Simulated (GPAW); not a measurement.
# GaS: G0W0 with GPAW, start to end

Aim: the G0W0 gap of GaS on LDA, step by step.

Program: GPAW 26.7.0. Level of theory: LDA and many-body steps on it, plane waves. Results are calculated unless marked as measured.

## 1. Set-up

The cell holds 4 atoms: 2 Ga and 2 S. Cell: a = 3.585 Å, b = 3.585 Å, c = 15.700 Å, α = 90.0°, β = 90.0°, γ = 120.0°. It derives from GaS. Vacuum lies along c.

## 2. Ground state

This step: GPAW 26.7.0; DFT, LDA, plane waves, PAW.

The ground-state density comes first.

The input, run.py:

```python
import json
import numpy as np
from gpaw.mpi import world
from ase import Atoms
from gpaw import GPAW, PW, FermiDirac

atoms = Atoms(['Ga', 'Ga', 'S', 'S'],
    cell=[[3.5850000000, 0.0000000000, 0.0000000000],
      [-1.7925000000, 3.1047010726, 0.0000000000],
      [0.0000000000, 0.0000000000, 15.7000000000]],
    scaled_positions=[[0.6666666667, 0.3333333333, 0.4210191083],
      [0.6666666667, 0.3333333333, 0.5789808917],
      [0.3333333333, 0.6666666667, 0.3519108280],
      [0.3333333333, 0.6666666667, 0.6480891720]],
    pbc=(True, True, False))
calc = GPAW(mode=PW(450),
    xc='LDA',
    kpts={'size': (12, 12, 1), 'gamma': True},
    occupations=FermiDirac(0.001),
    nbands=-8,
    convergence={'density': 1e-6, 'bands': -3},
    maxiter=100,
    txt='gs.txt')
atoms.calc = calc
res = {'energy': atoms.get_potential_energy(), 'forces': atoms.get_forces(), 'stress': atoms.get_stress()}
kpts = calc.get_ibz_k_points()
res['kpts'] = kpts
res['eigenvalues'] = [calc.get_eigenvalues(kpt=k) for k in range(len(kpts))]
res['n_electrons'] = calc.get_number_of_electrons()
calc.write('gs.gpw')

if world.rank == 0:
    with open('result.json', 'w') as f:
        json.dump(res, f, default=lambda x: x.tolist())
```

On the command line:

```bash
$ mpirun -n 4 gpaw python run.py
```

Numbers of over 12 decimals in the logs are rounded to 6 here.

What it wrote:

```text
__  _  _
 | _ |_)|_||  |
 |__||  | ||/\| - 26.7.0

Input parameters:
  mode=PW(ecut=450.000000),
  convergence={'density': 1e-06, 'bands': -3},
  kpts=MonkhorstPack(size=(12, 12, 1), gamma=True),
  maxiter=100,
  nbands=-8,
  occupations=Occupations(name='fermi-dirac', width=0.001, fixmagmom=False),
  xc=XC(name='LDA')
  [... matrices ...]
Diagonalizing LCAO Hamiltonian
Converting LCAO to pw mode

        S

           Ga

           Ga
        S

Atoms  # Å, Bohr magnetons
|   | symbol |         x |        y |         z |    initial magnetic moments |
| 0 |     Ga |  1.792500 | 1.034900 |  6.610000 | ( 0.0000,  0.0000,  0.0000) |
| 1 |     Ga |  1.792500 | 1.034900 |  9.090000 | ( 0.0000,  0.0000,  0.0000) |
| 2 |      S | -0.000000 | 2.069801 |  5.525000 | ( 0.0000,  0.0000,  0.0000) |
| 3 |      S | -0.000000 | 2.069801 | 10.175000 | ( 0.0000,  0.0000,  0.0000) |

Unit cell  # Å
| periodic |         x |        y |         z |   lengths |     angles |
|      yes |  3.585000 | 0.000000 |  0.000000 |  3.585000 |  90.000000 |
|      yes | -1.792500 | 3.104701 |  0.000000 |  3.585000 |  90.000000 |
|       no |  0.000000 | 0.000000 | 15.700000 | 15.700000 | 120.000000 |

Number of symmetries: 12
Symmetry operations  # r_c * U_cc + t_c -> r_c
|    | kind |            matrix            |
|  0 |  σ   |  1, 1, 0,  0,-1, 0,  0, 0, 1 |
|  1 |  C2  |  1, 1, 0,  0,-1, 0,  0, 0,-1 |
|  2 |  E   |  1, 0, 0,  0, 1, 0,  0, 0, 1 |
|  3 |  σ   |  1, 0, 0,  0, 1, 0,  0, 0,-1 |
|  4 |  C3  |  0, 1, 0, -1,-1, 0,  0, 0, 1 |
|  5 |  S3  |  0, 1, 0, -1,-1, 0,  0, 0,-1 |
|  6 |  σ   |  0,-1, 0, -1, 0, 0,  0, 0, 1 |
|  7 |  C2  |  0,-1, 0, -1, 0, 0,  0, 0,-1 |
|  8 |  σ   | -1, 0, 0,  1, 1, 0,  0, 0, 1 |
|  9 |  C2  | -1, 0, 0,  1, 1, 0,  0, 0,-1 |
| 10 |  C3  | -1,-1, 0,  1, 0, 0,  0, 0, 1 |
| 11 |  S3  | -1,-1, 0,  1, 0, 0,  0, 0,-1 |

BZ-sampling:
  Number of BZ points: 144
  Number of IBZ points: 19

  Monkhorst-Pack size: [12, 12, 1]
  Monkhorst-Pack shift: [0.041667, 0.041667, 0.0]

K-points  # in reciprocal-cell coordinates
|     |                                coordinates |     weight |
|   0 | ( -0.00000000,  -0.00000000,   0.00000000) | 0.00694444 |
|   1 | (  0.08333333,  -0.00000000,   0.00000000) | 0.04166667 |
|   2 | (  0.16666667,  -0.08333333,   0.00000000) | 0.04166667 |
|   3 | (  0.16666667,  -0.00000000,   0.00000000) | 0.04166667 |
|   4 | (  0.25000000,  -0.08333333,   0.00000000) | 0.08333333 |
|   5 | (  0.25000000,  -0.00000000,   0.00000000) | 0.04166667 |
|   6 | (  0.33333333,  -0.16666667,   0.00000000) | 0.04166667 |
|   7 | (  0.33333333,  -0.08333333,   0.00000000) | 0.08333333 |
|   8 | (  0.33333333,  -0.00000000,   0.00000000) | 0.04166667 |
|   9 | (  0.33333333,   0.33333333,   0.00000000) | 0.01388889 |
| ... |                                            |            |
|  18 | (  0.50000000,   0.50000000,   0.00000000) | 0.02083333 |

Plane wave coefficients: 3804
Cutoff: 450.000000 eV

Spin-components: 1 (collinear spins)
Bands:           17
Projectors:      20
Spin-degeneracy: 2
Datatype:        complex128

  Storage: CPU
  Wave functions: 19_633_232 bytes (4_908_308 per core)
  Projectors: 26_562_608 bytes (6_640_652 per core)
  [... matrices ...]
Parallelization:
  kpt:    4
  domain: 1
  band:   1

Density:
  Valence electrons: 18.0
  Components: 1
  Grid points: [18 18 80]
  Charge: 0.0  # |e|

Potential:
  Grid points: [18 18 80]

species:
  Ga:
    name:    Gallium
    Z:       31.0
    valence: 3
    core:    28
    charge:  0.0  # [|e|]
    compensation charges:
      type: gauss
      rc: 0.37  # [Å]
      lmax: 2
    cutoffs:
      filter: 2.06  # [Å]
      core: 4.17  # [Å]
    projectors
    | kind |    occ | energy [eV] | rcut [Å] |
    |   4s |  2.000 |      -9.167 |    1.164 |
    |   4p |  1.000 |      -2.734 |    1.164 |
    |    s |        |      18.045 |    1.164 |
    |    p |        |      24.478 |    1.164 |
    |    d |        |       0.000 |    1.164 |

    Using partial waves for Ga as LCAO basis

  S:
    name:    Sulfur
    Z:       16.0
    valence: 6
    core:    10
    charge:  0.0  # [|e|]
    compensation charges:
      type: gauss
      rc: 0.24  # [Å]
      lmax: 2
    cutoffs:
      filter: 1.77  # [Å]
      core: 1.66  # [Å]
    projectors
    | kind |    occ | energy [eV] | rcut [Å] |
    |   3s |  2.000 |     -17.278 |    0.974 |
    |   3p |  4.000 |      -7.106 |    0.979 |
    |    s |        |       9.933 |    0.974 |
    |    p |        |      20.105 |    0.979 |
    |    d |        |       0.000 |    0.900 |

    Using partial waves for S as LCAO basis

Reference energy: -127265.280093  # eV

eigensolver:
  PPCG
  Converge bands: -3
  niter=2

density mixing:
  MSR1-Mixer
  Pratt-step length: 0.05
  Maximum mixing coefficient: 0.75
  Old densities: 10
  SVD Regularization: 0.005
  Good broyden scale: 1.0
  Trust region scale: 1.0
  Backstep threshold: 4.0
  History deletion threshold: 6.0
  Fourier metric: weight=20.0, sigma=0.015

occupation numbers:
  Fermi-Dirac:
    width: 0.0010  # eV

poisson solver:
  ecut: 3600.000000  # eV

xc functional:
  name: None

Initialization done in: 0.696 s

convergence criteria:
- Maximum integral of absolute [dens]ity change: 1e-06 electrons / valence electron
- Maximum [total energy] change in last 3 cyles: 0.0005 eV / valence electron
- Maximum integral of absolute [eigenst]ate change: 4e-08 eV^2 / valence electron
maximum number of iterations: 100

SCF iterations
|iter     |     time |      energy | eigst |  dens |
|iter:   1|  |  -19.353698 | +0.69 |       |
|iter:   2|  |  -19.298770 | -0.74 | -0.93 |
|iter:   3|  |  -19.053150 | -1.04 | -0.97 |
|iter:   4|  |  -18.989729 | -1.55 | -1.35 |
|iter:   5|  |  -18.981264 | -2.42 | -1.73 |
|iter:   6|  |  -18.978681 | -3.23 | -2.06 |
|iter:   7|  |  -18.978670c| -4.45 | -2.83 |
|iter:   8|  |  -18.978672c| -5.59 | -3.50 |
|iter:   9|  |  -18.978672c| -6.31 | -4.05 |
|iter:  10|  |  -18.978672c| -7.04 | -4.77 |
|iter:  11|  |  -18.978672c| -7.45c| -5.31 |
|iter:  12|  |  -18.978672c| -8.00c| -6.05c|

Converged in 12 steps
SCF loop duration: 5.535 s (0.461 s/step)
Energy contributions relative to reference atoms: (reference = -127265.280093)
  [... matrices ...]
Energy contributions:
  Kinetic:          38.239660
  Coulomb:         -34.865834
  Zero:              0.131595
  External:          0.000000
  Xc:              -22.484093
  Entropy:          -0.000000
  Spinorbit:         0.000000
  ----------------------------
  Free energy:     -18.978672
  Extrapolated:    -18.978672

dipole moment: (0.746342, -0.430961, -0.000230)  # |e|*Ang

Fermi level: -0.464
Eigenvalues  # (at kpt = [-0.000, -0.000, 0.000])
| band index |      eig [eV] | occ [0-2] |
|          0 |       -14.933 |     2.000 |
|          1 |       -14.747 |     2.000 |
|          2 |        -7.512 |     2.000 |
|          3 |        -4.914 |     2.000 |
|          4 |        -2.374 |     2.000 |
|          5 |        -2.374 |     2.000 |
|          6 |        -2.283 |     2.000 |
|          7 |        -2.283 |     2.000 |
|          8 |        -1.644 |     2.000 |
|          9 |         0.915 |     0.000 |
[...]
|         15 |         4.950 |     0.000 |
|         16 |         4.950 |     0.000 |

Gap: 2.431 eV
Transition (v -> c):
  (s=0, k=3, n=8, [0.17, -0.00, 0.00]) -> (s=0, k=18, n=9, [0.50, 0.50, 0.00])
Direct/indirect transitions are different
Direct gap: 2.559 eV
Transition at: (s=0, k=0, n=8, [-0.00, -0.00, 0.00])
vacuum-level: 4.922  # V

Forces  # eV/Ang
|       x |        y |        z |
| 0.00000 | -0.00000 |  0.32243 |  # Ga   0
| 0.00000 |  0.00000 | -0.32243 |  # Ga   1
| 0.00000 | -0.00000 |  0.08645 |  # S    2
| 0.00000 | -0.00000 | -0.08645 |  # S    3

Force computation time: 0.077  # s

Stress tensor  # eV/Ang^3
|        x |        y |        z |
| 0.005292 | 0.000000 | 0.000000 |
| 0.000000 | 0.005292 | 0.000000 |
| 0.000000 | 0.000000 | 0.007147 |

Stress computation time: 0.542  # s

# Writing to gs.gpw (mode='')
  [... matrices ...]
```

The job ended after 8.4 s (4 MPI ranks of Arm Neoverse V2, shared host; peak memory 0.72 GiB; 33 s of CPU time).

This step gave:

| Quantity | Value |
| --- | --- |
| total energy | -18.98 eV |
| gap | 2.431 eV |
| k of the valence top | 0.1667, 0, 0 |
| k of the conduction bottom | 0.5, 0.5, 0 |
| least direct gap | 2.559 eV |

The gap is indirect, with the least direct gap 0.13 eV higher.

## 3. Bands along the symmetry lines

The cheap functional maps the bands first; the places of the edges decide which points the dearer methods must see.

The input, run.py:

```python
import json
import numpy as np
from gpaw.mpi import world
from gpaw import GPAW

path = [[0.000000, 0.000000, 0.000000],
    [0.062500, 0.000000, 0.000000],
    [0.125000, 0.000000, 0.000000],
    [0.187500, 0.000000, 0.000000],
    [0.250000, 0.000000, 0.000000],
    [0.312500, 0.000000, 0.000000],
    [0.375000, 0.000000, 0.000000],
    [0.437500, 0.000000, 0.000000],
    [0.500000, 0.000000, 0.000000],
    [0.479167, 0.041667, 0.000000],
    [0.458333, 0.083333, 0.000000],
    [0.437500, 0.125000, 0.000000],
    [0.416667, 0.166667, 0.000000],
    [0.395833, 0.208333, 0.000000],
    [0.375000, 0.250000, 0.000000],
    [0.354167, 0.291667, 0.000000],
    [0.333333, 0.333333, 0.000000],
    [0.291667, 0.291667, 0.000000],
    [0.250000, 0.250000, 0.000000],
    [0.208333, 0.208333, 0.000000],
    [0.166667, 0.166667, 0.000000],
    [0.125000, 0.125000, 0.000000],
    [0.083333, 0.083333, 0.000000],
    [0.041667, 0.041667, 0.000000],
    [0.000000, 0.000000, 0.000000]]
calc = GPAW('gs.gpw').fixed_density(kpts=path,
    symmetry='off',
    nbands=19,
    convergence={'bands': 15},
    txt='bands.txt')
res = {}
kpts = calc.get_ibz_k_points()
res['kpts'] = kpts
res['eigenvalues'] = [calc.get_eigenvalues(kpt=k) for k in range(len(kpts))]
res['n_electrons'] = calc.get_number_of_electrons()

if world.rank == 0:
    with open('result.json', 'w') as f:
        json.dump(res, f, default=lambda x: x.tolist())
```

On the command line:

```bash
$ mpirun -n 4 gpaw python run.py
```

What it wrote:

```text
Diagonalizing LCAO Hamiltonian
Converting LCAO to pw mode
convergence criteria:
- Maximum integral of absolute [eigenst]ate change: 4e-08 eV^2 / valence electron
maximum number of iterations: 100

SCF iterations
|iter     |     time |      energy | eigst |  dens |
|iter:   1|  |             | +0.81 |       |
|iter:   2|  |             | -0.56 |       |
|iter:   3|  |             | -0.92 |       |
[...]
|iter:  10|  |             | -6.58 |       |
|iter:  11|  |             | -7.20 |       |
|iter:  12|  |             | -7.73c|       |
SCF steps: 12
  __  _  _
 | _ |_)|_||  |
 |__||  | ||/\| - 26.7.0

Input parameters:
  mode=PW(ecut=450.000000),
  convergence={'bands': 15},
  gpts=array([18, 18, 80]),
  kpts=KPoints(kpts=array([[0.      , 0.      , 0.      ],
         [0.0625  , 0.      , 0.      ],
         [0.125   , 0.      , 0.      ],
         [0.1875  , 0.      , 0.      ],
[...]
[0.479167, 0.041667, 0.      ],
         [0.458333, 0.083333, 0.      ],
[...]
[0.416667, 0.166667, 0.      ],
[...]
[0.25    , 0.25    , 0.      ],
[...]
[0.125   , 0.125   , 0.      ],
         [0.083333, 0.083333, 0.      ],
         [0.041667, 0.041667, 0.      ],
         [0.      , 0.      , 0.      ]])),
  maxiter=100,
  nbands=19,
  occupations=Occupations(name='fermi-dirac', width=0.001, fixmagmom=False),
  parallel={},
  symmetry=Symmetry(point_group=False, time_reversal=False),
  xc=XC(name='LDA')
  [... matrices ...]
timing:  # [seconds]
  Total: 0.021  # ━━━━━━━━━━━━━━━━━━━━━━━━━━━━━━━━━━━━━━━━━━━━━━━━━━━━━━━━━━━
```

Run time: 9.6 s. Hardware: 4 MPI ranks; peak memory 0.78 GiB; 38 s of CPU time.

Numbers from this step:

```yaml
gap: 2.432 eV
k_of_the_valence_top: 0.0833, 0.0833, 0
k_of_the_conduction_bottom: 0.5, 0, 0
least_direct_gap: 2.559 eV
```

The gap is 2.432 eV, +0.001 eV from the run before at this level.

Electronic bands along the path, in eV, zero at the top of the highest filled band:

| point | band 6 | band 7 | band 8 | band 9 | band 10 | band 11 | band 12 | band 13 |
| --- | --- | --- | --- | --- | --- | --- | --- | --- |
| Γ | -0.86 | -0.77 | -0.77 | -0.13 | 2.43 | 3.48 | 5.34 | 5.34 |
| halfway | -2.37 | -1.60 | -1.44 | -0.08 | 3.12 | 3.42 | 5.41 | 5.49 |
| M | -2.17 | -1.97 | -1.85 | -1.20 | 2.43 | 2.62 | 4.44 | 4.74 |
| halfway | -3.06 | -2.49 | -1.69 | -1.18 | 2.94 | 3.36 | 5.05 | 5.34 |
| K | -3.88 | -2.20 | -1.57 | -1.32 | 2.68 | 3.74 | 4.98 | 5.64 |
| halfway | -2.31 | -2.25 | -2.06 | -0.13 | 3.71 | 3.89 | 4.94 | 5.93 |
| Γ | -0.86 | -0.77 | -0.77 | -0.13 | 2.43 | 3.48 | 5.34 | 5.34 |

## 4. Empty states on the mesh, 12×12×1 mesh, 293 bands

The sums over transitions need many empty states on a uniform mesh; this step solves for them.

The input, run.py:

```python
import json
import numpy as np
from gpaw.mpi import world
from gpaw import GPAW

calc = GPAW('gs.gpw').fixed_density(kpts={'size': (12, 12, 1), 'gamma': True},
    parallel={'domain': 1, 'band': 1},
    txt='nscf.txt')
calc.diagonalize_full_hamiltonian(nbands=293)
calc.write('full.gpw', mode='all')
res = {}
kpts = calc.get_ibz_k_points()
res['kpts'] = kpts
res['eigenvalues'] = [calc.get_eigenvalues(kpt=k) for k in range(len(kpts))]
res['n_electrons'] = calc.get_number_of_electrons()

if world.rank == 0:
    with open('result.json', 'w') as f:
        json.dump(res, f, default=lambda x: x.tolist())
```

On the command line:

```bash
$ mpirun -n 4 gpaw python run.py
```

What it wrote:

```text
Diagonalizing LCAO Hamiltonian
Converting LCAO to pw mode
convergence criteria:
- Maximum integral of absolute [eigenst]ate change: 4e-08 eV^2 / valence electron
maximum number of iterations: 100

SCF iterations
|iter     |     time |      energy | eigst |  dens |
|iter:   1|  |             | +0.67 |       |
|iter:   2|  |             | -0.76 |       |
|iter:   3|  |             | -1.60 |       |
[...]
|iter:  11|  |             | -6.57 |       |
|iter:  12|  |             | -7.12 |       |
|iter:  13|  |             | -7.60c|       |
SCF steps: 13
  __  _  _
 | _ |_)|_||  |
 |__||  | ||/\| - 26.7.0

Input parameters:
  mode=PW(ecut=450.000000),
  convergence={'density': 1e-06, 'bands': -3},
  gpts=array([18, 18, 80]),
  kpts=MonkhorstPack(size=(12, 12, 1), gamma=True),
  maxiter=100,
  nbands=17,
  occupations=Occupations(name='fermi-dirac', width=0.001, fixmagmom=False),
  parallel={'domain': 1, 'band': 1},
  xc=XC(name='LDA')
Matrix size: 3799x3799
# Writing to full.gpw (mode='all')
  [... matrices ...]

timing:  # [seconds]
  Total: 234.019  # ━━━━━━━━━━━━━━━━━━━━━━━━━━━━━━━━━━━━━━━━━━━━━━━━━━━━━━━━━
```

It took 4 min on 4 MPI ranks; peak memory 5.6 GiB; 16 min of CPU time.

This step gave:

```
gap                                                           : 2.431 eV
k of the valence top                                          : 0.1667, 0, 0
k of the conduction bottom                                    : 0.5, 0.5, 0
least direct gap                                              : 2.559 eV
k points computed                                             : 19
lowest point of the top converged band, above the valence top : 76.0127 eV
```

On this mesh the gap is 2.431 eV.

[end of part 1 of 2]

[Paths, hosts, dates, memory and timing lines, banners, echoed tables and standing remarks are left out of the program output.]

[Logs are printed without paths, hosts, clocks, repeated set-up lines and the standing remarks that a program may print on its own settings, such as how far it seeks lower states.]

[Runs of the session that timed out or met a known fault of the program may be left out.]

[Hosts, paths, dates, database ids (printed as entryN), source tags and the programs' standing remarks are cut or masked in the printed files.]
